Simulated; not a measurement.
# V_Be-P_C (−1) in a 81-atom cell of Be2C (Fm-3m)

One charge state (−1) of a complex in Be2C (Fm-3m), run in a cell of 81 host atoms with 1 site emptied and P put on another atom's site.

Main program and level: unnamed code; plane-wave PAW DFT, PBE; relaxation and single points of a defect supercell at fixed charge in a uniform background.

## 1. The structure

The cell holds 80 atoms: 53 Be, 26 C and 1 P. Cell: a = 9.182 Å, b = 9.182 Å, c = 9.182 Å, α = 60.0°, β = 60.0°, γ = 60.0°. It derives from Be2C (space group Fm-3m). Nearest the centre at fractional (0.375, 0.542, 0.375): P50 at 0.94 Å, Be13 at 1.79 Å, Be37 at 1.79 Å, Be10 at 1.79 Å, Be49 at 2.36 Å, Be46 at 2.36 Å, Be23 at 2.36 Å, C44 at 2.36 Å. The cell carries charge −1.

Coordinates:

```xyz
80
Lattice="0.0000 6.4926 6.4926 6.4926 0.0000 6.4926 6.4926 6.4926 0.0000" Properties=species:S:1:pos:R:3 pbc="T T T"
Be    3.2463    3.2463    3.2463
Be    1.0821    1.0821    1.0821
C     0.0000    0.0000    0.0000
Be    5.4105    5.4105    3.2463
Be    3.2463    3.2463    1.0821
C     2.1642    2.1642    0.0000
Be    7.5747    7.5747    3.2463
Be    5.4105    5.4105    1.0821
C     4.3284    4.3284    0.0000
Be    5.4105    3.2463    5.4105
Be    3.2463    1.0821    3.2463
C     2.1642    0.0000    2.1642
Be    7.5747    5.4105    5.4105
Be    5.4105    3.2463    3.2463
C     4.3284    2.1642    2.1642
Be    9.7389    7.5747    5.4105
Be    7.5747    5.4105    3.2463
C     6.4926    4.3284    2.1642
Be    7.5747    3.2463    7.5747
Be    5.4105    1.0821    5.4105
C     4.3284    0.0000    4.3284
Be    9.7389    5.4105    7.5747
Be    7.5747    3.2463    5.4105
C     6.4926    2.1642    4.3284
Be   11.9031    7.5747    7.5747
Be    9.7389    5.4105    5.4105
C     8.6568    4.3284    4.3284
Be    3.2463    5.4105    5.4105
Be    1.0821    3.2463    3.2463
C     0.0000    2.1642    2.1642
Be    5.4105    7.5747    5.4105
Be    3.2463    5.4105    3.2463
C     2.1642    4.3284    2.1642
Be    7.5747    9.7389    5.4105
Be    5.4105    7.5747    3.2463
C     4.3284    6.4926    2.1642
Be    5.4105    5.4105    7.5747
Be    3.2463    3.2463    5.4105
C     2.1642    2.1642    4.3284
Be    7.5747    7.5747    7.5747
C     4.3284    4.3284    4.3284
Be    9.7389    9.7389    7.5747
Be    7.5747    7.5747    5.4105
C     6.4926    6.4926    4.3284
Be    7.5747    5.4105    9.7389
Be    5.4105    3.2463    7.5747
C     4.3284    2.1642    6.4926
Be    9.7389    7.5747    9.7389
Be    7.5747    5.4105    7.5747
P     6.4926    4.3284    6.4926
Be   11.9031    9.7389    9.7389
Be    9.7389    7.5747    7.5747
C     8.6568    6.4926    6.4926
Be    3.2463    7.5747    7.5747
Be    1.0821    5.4105    5.4105
C     0.0000    4.3284    4.3284
Be    5.4105    9.7389    7.5747
Be    3.2463    7.5747    5.4105
C     2.1642    6.4926    4.3284
Be    7.5747   11.9031    7.5747
Be    5.4105    9.7389    5.4105
C     4.3284    8.6568    4.3284
Be    5.4105    7.5747    9.7389
Be    3.2463    5.4105    7.5747
C     2.1642    4.3284    6.4926
Be    7.5747    9.7389    9.7389
Be    5.4105    7.5747    7.5747
C     4.3284    6.4926    6.4926
Be    9.7389   11.9031    9.7389
Be    7.5747    9.7389    7.5747
C     6.4926    8.6568    6.4926
Be    7.5747    7.5747   11.9031
Be    5.4105    5.4105    9.7389
C     4.3284    4.3284    8.6568
Be    9.7389    9.7389   11.9031
Be    7.5747    7.5747    9.7389
C     6.4926    6.4926    8.6568
Be   11.9031   11.9031   11.9031
Be    9.7389    9.7389    9.7389
C     8.6568    8.6568    8.6568
```

Screening for the image-charge correction: ε∞ = 6.98, ε0 = 14.93, computed on the host (DFPT, PBE).

The cell's shortest repeat is 9.2 Å.

## 2. Relaxing the atoms, PBE

Each atom starts 0.05 Å or so off its site in a random direction: a symmetric start keeps its symmetry, and would miss off-centre moves and Jahn–Teller distortions. Forces are taken at the zone centre alone. The cell holds 1 electron more than the neutral one, with a uniform background that keeps it neutral on the whole.

Contents of qm1.relax/input.yaml:

```yaml
crystal:
  lattice:
    - [0.0, 2.16419706, 2.16419706]
    - [2.16419706, 0.0, 2.16419706]
    - [2.16419706, 2.16419706, 0.0]
  atoms:
    - { symbol: Be, position: [0.75, 0.75, 0.75] }
    - { symbol: Be, position: [0.25, 0.25, 0.25] }
    - { symbol: C, position: [0.0, 0.0, 0.0] }
  supercell: [3, 3, 3]
  defects: [{ vacancy: 40 }, { substitution: { at: 50, symbol: P } }]
total_charge: -1
basis:
  ecutwfc: 420
  xc_grid: 2
hamiltonian:
  xc: pbe
kpoints:
  mp_grid: { grid: [1, 1, 1] }
scf:
  occupations: { method: fixed }
  max_iter: 60
output:
  forces: true
  charged_corrections:
    epsilon: 6.98
    static_epsilon: 14.93
    defect_position: [0.375, 0.541667, 0.375]
relax:
  f_tol: 0.02
  max_steps: 80
  random_displacement: { amplitude: 0.05, seed: 9410 }
checkpoint:
  write: "../qm1.relax.run"
  compress: false
  write_wavefunctions: true
  write_every: 100000
```

Command:

```
dft run input.yaml --threads 2 --pin off --max-ram 3768MiB --backend cpu --events-out ev --progress --plain --runs-dir out
```

Numbers of over 12 decimals in the logs are rounded to 6 here.

The log of the run:

```text
[... repeated set-up lines and file paths are left out, and long positions are rounded to six places ...]
Engine: dft, aarch64-unknown-linux-gnu
Pseudopotentials: kind: paw
Pseudopotential: Be, paw, valence charge 2, recommended cutoff 420 eV (normal), Be.paw
Pseudopotential: C, paw, valence charge 4, recommended cutoff 420 eV (normal), C.paw
Pseudopotential: P, paw, valence charge 5, recommended cutoff 420 eV (normal), P.paw
Functional definition: PBE
  parameter kappa = 0.804
  parameter beta = 0.066725
  exchange = pbe_x(kappa = kappa, mu = beta*pi^2/3)
  correlation = pbe_c(beta = beta)
Crystal: 80 atoms, lattice volume = 547.374 Å³
Basis set: ecut = 420 eV, 10777 PW (Γ), exchange–correlation on 128×128×128 points (8 copies of the dense FFT grid, shifted against one another)
Bands: 188, of which v1, the nominal top of the filled ones, is band 108 counted from 1 (107 counted from 0)
Symmetry: 1 space group operations
k-points: 1
Non-local potential: Be, projectors of the file, l = 0: 2, l = 1: 2, l = 2: 1
Non-local potential: C, projectors of the file, l = 0: 2, l = 1: 2, l = 2: 1
Non-local potential: P, projectors of the file, l = 0: 2, l = 1: 2, l = 2: 2
PAW form: soft (Blöchl's): semilocal exchange-correlation on the pseudo side does not see the compensation charge
PAW one-centre angular grid: Be, 110 points (default); XC on 64 Gauss nodes
PAW one-centre angular grid: C, 110 points (default); XC on 64 Gauss nodes
PAW one-centre angular grid: P, 110 points (default); XC on 64 Gauss nodes
Initial density: superposition of atomic densities (neutral atoms scaled as one to the charged cell's electrons: chi_scale 0, normalization atom), corrected by the library's trained network
Initial wavefunctions: pseudopotential atomic-orbital guess
Functional: x = pbe(κ = 0.804, μ = 0.219515), c = pbe(β = 0.066725)
SCF iter   1: F=—  HF=-12187.592022 eV  |F-HF|=—  |Δ(HF+E_count)|=         —  Δρ=7.73e-3  dr2=5.72e-1  ethr=1.77e-3  ⟨swp⟩=6.0  Hψ=924  notcnv=0  defer=78
preconditioner: auto → Resta (q_TF=auto, 2.337 Å⁻¹)  ε∞=3.9  [insulator: Δε(μ)=1.822 eV  Ē_g=13.723 eV  n_scr=112 (ndim 8)  ℏωp=23.3 eV  f_vac=0.000  ε∞_Penn≈3.9]
SCF iter   2: F=—  HF=-12187.448425 eV  |F-HF|=—  |Δ(HF+E_count)|=   1.44e-1  Δρ=2.46e-3  dr2=5.20e-2  ethr=2.65e-4  ⟨swp⟩=2.0  Hψ=232  notcnv=0  defer=78
SCF iter   3: F=—  HF=-12187.436787 eV  |F-HF|=—  |Δ(HF+E_count)|=   1.16e-2  Δρ=1.05e-3  dr2=5.86e-3  ethr=2.41e-5  ⟨swp⟩=3.0  Hψ=202  notcnv=0  defer=78
SCF iter   4: F=—  HF=-12187.436274 eV  |F-HF|=—  |Δ(HF+E_count)|=   5.13e-4  Δρ=2.66e-4  dr2=5.00e-4  ethr=2.71e-6  ⟨swp⟩=3.0  Hψ=298  notcnv=0  defer=78
SCF iter   5: F=—  HF=-12187.436197 eV  |F-HF|=—  |Δ(HF+E_count)|=   7.67e-5  Δρ=6.34e-5  dr2=2.07e-5  ethr=2.31e-7  ⟨swp⟩=2.0  Hψ=208  notcnv=0  defer=78
SCF iter   6: F=-12187.436202 eV  HF=-12187.436203 eV  |F-HF|=8.78e-7  |Δ(HF+E_count)|=   5.73e-6  Δρ=1.87e-5  dr2=2.42e-6  ethr=4.63e-9  ⟨swp⟩=4.0  Hψ=452  notcnv=0
SCF 1 converged in 6 iterations: F = -12187.436202 eV  dr2 = 2.42e-6
  greatest PAW one-centre occupation: 0.807 electrons in one spin orbital (limit 2), on the P atom at site 49 (counted from 0), in its partial waves of l = 0
relax step   1: F+E_penalty+E_count = -12187.43620212 eV  Δ(F+E_penalty+E_count) = +0.000e0 eV  max|allowed force component| = 2.969e0 eV/Å  Δτ_max = 0.0000 Å  (6 SCF iters, dr2 threshold 1.00e-5 eV, accepted)
[... the SCF cycles and remarks between the steps are left out from here to the last step ...]
relax step   2: F+E_penalty+E_count = -12190.41355977 eV  Δ(F+E_penalty+E_count) = -2.977e0 eV  max|allowed force component| = 1.492e0 eV/Å  Δτ_max = 0.1041 Å  (5 SCF iters, dr2 threshold 1.00e-4 eV, accepted)
relax step   3: F+E_penalty+E_count = -12191.49958014 eV  Δ(F+E_penalty+E_count) = -1.086e0 eV  max|allowed force component| = 4.224e-1 eV/Å  Δτ_max = 0.2000 Å  (5 SCF iters, dr2 threshold 1.00e-4 eV, accepted)
relax step   4: F+E_penalty+E_count = -12191.60922331 eV  Δ(F+E_penalty+E_count) = -1.096e-1 eV  max|allowed force component| = 4.271e-2 eV/Å  Δτ_max = 0.0744 Å  (5 SCF iters, dr2 threshold 1.43e-5 eV, accepted)
SCF iter   1: F=—  HF=-12191.610123 eV  |F-HF|=—  |Δ(HF+E_count)|=         —  Δρ=3.00e-4  dr2=8.19e-4  ethr=5.44e-6  ⟨swp⟩=4.0  Hψ=352  notcnv=0  defer=78
SCF iter   2: F=—  HF=-12191.609917 eV  |F-HF|=—  |Δ(HF+E_count)|=   2.06e-4  Δρ=1.40e-4  dr2=1.24e-4  ethr=3.79e-7  ⟨swp⟩=2.0  Hψ=198  notcnv=0  defer=75
SCF iter   3: F=—  HF=-12191.609851 eV  |F-HF|=—  |Δ(HF+E_count)|=   6.55e-5  Δρ=3.06e-5  dr2=4.89e-6  ethr=5.76e-8  ⟨swp⟩=2.0  Hψ=195  notcnv=0  defer=74
SCF iter   4: F=—  HF=-12191.610408 eV  |F-HF|=—  |Δ(HF+E_count)|=   5.56e-4  Δρ=7.38e-6  dr2=3.16e-7  ethr=2.26e-9  ⟨swp⟩=2.0  Hψ=222  notcnv=0  defer=74
SCF iter   5: F=-12191.610408 eV  HF=-12191.610408 eV  |F-HF|=1.47e-9  |Δ(HF+E_count)|=   4.49e-8  Δρ=1.95e-6  dr2=1.76e-8  ethr=4.63e-11  ⟨swp⟩=4.0  Hψ=455  notcnv=0
SCF 5 converged in 5 iterations: F = -12191.610408 eV  dr2 = 1.76e-8
relax step   5: F+E_penalty+E_count = -12191.61040769 eV  Δ(F+E_penalty+E_count) = -1.184e-3 eV  max|allowed force component| = 3.889e-3 eV/Å  Δτ_max = 0.0055 Å  (5 SCF iters, accepted)
NSCF: frozen V_eff on 1 k-points
the band table was solved once a step of the walk had ended and its energy, with any forces and stress, was formed, with the checks that follow a solve (1157 applications of the Hamiltonian). They found nothing against the state; [...]
SCF converged after 5 iterations
Free energy (F): -12191.610408 eV
Harris-Foulkes:  -12191.610408 eV  (|F-HF|=1.47e-9)
Internal energy: -12191.610408 eV  (E = F + TS)
E sigma→0 (E₀):  -12191.610408 eV
Fermi energy:    9.835651 eV
--- Per-component energies (eV) ---
  E_band       = 719.830191
  E_kinetic    = 3688.344988
  E_local      = -2391.693221  (includes V_loc(G=0)·N_el)
  E_nonlocal   = 953.716140
  E_hartree    = 763.138276
  E_xc         = -2422.175833
  E_vxc        = -2795.692865  (∫ρ·V_xc dr)
  E_paw        = -6311.401374  (= ΣΔE_a)
  E_vpaw       = -261.121008  (= ΣTr[D̂ρ^β])
  E_aug_tail   = 0.000197  (compensation charges beyond the density's cutoff)
  E_ewald      = -6471.539582
  E_smearing   = -0.000000  (= −TS)
  E_closure    = 0.000000  (closes the sum)
  E_deformation_potential = -19.594535  (in the stress; not in F)
  Σ components = -12191.610408   (vs F -12191.610408, Δ=0.00e0)
--- Forces (eV/Å), atoms counted from 1 ---
  atom   1  Be    -0.00045059     0.00048689    -0.00020422
  atom   2  Be     0.00088891    -0.00089015     0.00086486
  [... 7 atoms left out ...]
  atom  10  Be     0.00052307     0.00024952     0.00047527
  [... 2 atoms left out ...]
  atom  13  Be    -0.00081838    -0.00085747     0.00048644
  [... 9 atoms left out ...]
  atom  23  Be    -0.00062814     0.00039357     0.00100658
  [... 13 atoms left out ...]
  atom  37  Be     0.00012634     0.00027619    -0.00020136
  [... 3 atoms left out ...]
  atom  41  C      0.00134181     0.00388854     0.00063821
  [... 2 atoms left out ...]
  atom  44  C     -0.00345326    -0.00014117     0.00059239
  [... 1 atom left out ...]
  atom  46  Be     0.00138451     0.00034900    -0.00053168
  [... 2 atoms left out ...]
  atom  49  Be    -0.00047860    -0.00074128    -0.00008236
  atom  50  P     -0.00326152     0.00263754    -0.00242770
  [... 17 atoms left out ...]
  atom  68  C      0.00133236    -0.00087030    -0.00321352
  [... 12 atoms left out ...]
  max |Σ_I F_I| component: 3.22e-5 eV/Å
--- Charged-cell corrections in eV (Makov–Payne, q = -1.000 e, ε = 14.930) ---
  F (periodic)     = -12191.610408  (uncorrected; the corrections below are reported, never added to it)
  E_corr1          = +0.170271  (monopole, q²α_M/2εL)
  F Makov-Payne    = -12191.440137  (F + E_corr1; no measured alignment; for a localised charge, not one spread in a band: unchecked)
  no potential alignment in this run, which stands beside a crystal: run the host's input off dft write-host-input, and read the two finished runs by dft place-levels (neither reads a slab, a wire or a sheet, whose cell leaves a vacuum)
--- Band table (eV) ---
  k-point 0: bands = ["-5.3903", "-3.7572", "-3.7479", "-3.7479", [... 180 left out ...] "19.8910", "19.9545", "20.0396", "20.0396"]
--- Relaxed structure (5 steps of the walk, 5 accepted, 0 SCFs on fresh bases) ---
  F+E_penalty+E_count = -12191.61040769 eV   max|allowed force component| = 3.889e-3 eV/Å
  atoms:
    - { symbol: Be, position: [0.250416, 0.247961, 0.249020] }
    - { symbol: Be, position: [0.083388, 0.082934, 0.081988] }
    [... 7 atoms left out ...]
    - { symbol: Be, position: [0.245692, 0.568144, 0.244287] }
    [... 2 atoms left out ...]
    - { symbol: Be, position: [0.245686, 0.568146, 0.607101] }
    [... 9 atoms left out ...]
    - { symbol: Be, position: [0.064846, 0.754277, 0.423048] }
    [... 13 atoms left out ...]
    - { symbol: Be, position: [0.608487, 0.568149, 0.244287] }
    [... 3 atoms left out ...]
    - { symbol: C, position: [0.327426, 0.327819, 0.326016] }
    [... 2 atoms left out ...]
    - { symbol: C, position: [0.327421, 0.327818, 0.683952] }
    [... 1 atom left out ...]
    - { symbol: Be, position: [0.424450, 0.754271, 0.063453] }
    [... 2 atoms left out ...]
    - { symbol: Be, position: [0.424438, 0.754283, 0.423042] }
    - { symbol: P, position: [0.338863, 0.651412, 0.337475] }
    [... 17 atoms left out ...]
    - { symbol: C, position: [0.685363, 0.327815, 0.326018] }
    [... 12 atoms left out ...]
```

Wall time 24 s (2 threads of Arm Neoverse V1, shared host); peak memory 0.68 GiB.

Relaxation path:

| step | energy less that of the first step (eV) | largest force component (eV/Å) |
| --- | --- | --- |
| 1 | 0.0000 | 2.9694 |
| 2 | -2.9774 | 1.4918 |
| 3 | -4.0634 | 0.4224 |
| 4 | -4.1730 | 0.0427 |
| 5 | -4.1742 | 0.0039 |

The atoms that moved most (Å, from the sites as typed, ahead of the random displacement, the mean shift of all atoms taken out):

| atom | dx | dy | dz | length |
| --- | --- | --- | --- | --- |
| Be13 | 0.064 | 0.128 | -0.128 | 0.192 |
| Be10 | -0.128 | -0.064 | -0.128 | 0.191 |
| Be37 | -0.128 | 0.128 | 0.064 | 0.191 |
| Be4 | -0.001 | 0.001 | 0.187 | 0.187 |
| Be28 | 0.187 | 0.001 | -0.001 | 0.187 |
| Be31 | -0.001 | -0.187 | -0.001 | 0.187 |
| Be23 | 0.077 | -0.077 | -0.093 | 0.144 |
| Be46 | -0.093 | -0.077 | 0.077 | 0.144 |

The largest force component ends at 0.0039 eV/Å, within the tolerance of 0.02 eV/Å. The energy fell by 4.17 eV, counted from the randomly displaced start.

Neighbours of the ideal centre at the end:

| atom | distance (Å) |
| --- | --- |
| P50 | 0.823 |
| Be13 | 1.926 |
| Be37 | 1.937 |
| Be10 | 1.937 |
| C44 | 2.478 |
| Be49 | 2.482 |
| Be23 | 2.482 |
| C68 | 2.487 |
| C41 | 2.487 |
| Be46 | 2.491 |

(Part 1 of 2 ends here.)

[Logs are printed without paths, hosts, clocks, repeated set-up lines and the standing remarks that a program may print on its own settings, such as how far it seeks lower states.]

[Hosts, paths, dates, database ids (printed as entryN), source tags and the programs' standing remarks are cut or masked in the printed files.]

[A defect's name tells the site on which it was built; relaxed atoms can leave that site.]

[For some hosts the program warned that the k-mesh of the response run may be too coarse for force constants and the static dielectric constant; such warnings are not shown here.]
